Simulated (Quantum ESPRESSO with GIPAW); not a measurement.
# From 19F NMR to local structure in YF3

A crystal of composition YF3 (one database entry, not always the ambient form) has the 19F spectrum and parameters below, calculated by GIPAW (PBEsol; shifts against CFCl3, scatter of the reference line 7 ppm; spans on the shift scale).

Simulated spectrum: 19F MAS at 62.5 kHz, 11.7 T (468.9 MHz), lines broadened by 2 ppm; rigid lattice, with dipolar and J couplings left out. Its lines over 1.5 % of the strongest:

```csv
δ (ppm),area
-47.1,1.00
-55.5,0.48
```

```csv
line,δ_iso (ppm),relative area,span (ppm),skew
A,-47.1,2,62.9,0.00
B,-55.5,1,143.4,0.28
```

What coordination and symmetry does each F site have?

The areas settle A and B, whose multiplicities are unique. The structure behind these values (space group Pnma; other structures could give like values):

```csv
line,surroundings,neighbours,bonds (Å),site symmetry
A,bound to Y3,3,2.29 to 2.30,1
B,bound to Y3,3,2.28 to 2.54,m
```

Wall times in the study that this comes from, which may hold more runs than are used here (PBEsol, YF3, 16 atoms, k-mesh 2×2×3, cutoff 55 Ry), all on 4 MPI ranks of Arm Neoverse V1, shared host:

| program | run | wall time |
| --- | --- | --- |
| Quantum ESPRESSO | SCF | 44 s |
| Quantum ESPRESSO's gipaw.x | NMR shieldings | 2.5 min |

Each time is that of one step. Some steps read the files of earlier runs, which need not all be listed here.

[Banner, clock, file and message-heading lines were taken out of the pw.x and gipaw.x logs.]

[Logs are printed without paths, hosts, clocks, repeated set-up lines and the standing remarks that a program may print on its own settings, such as how far it seeks lower states.]

[Hosts, paths, dates, database ids (printed as entryN), source tags and the programs' standing remarks are cut or masked in the printed files.]

[This study's Quantum ESPRESSO runs used a patched development version (8.0dev).]
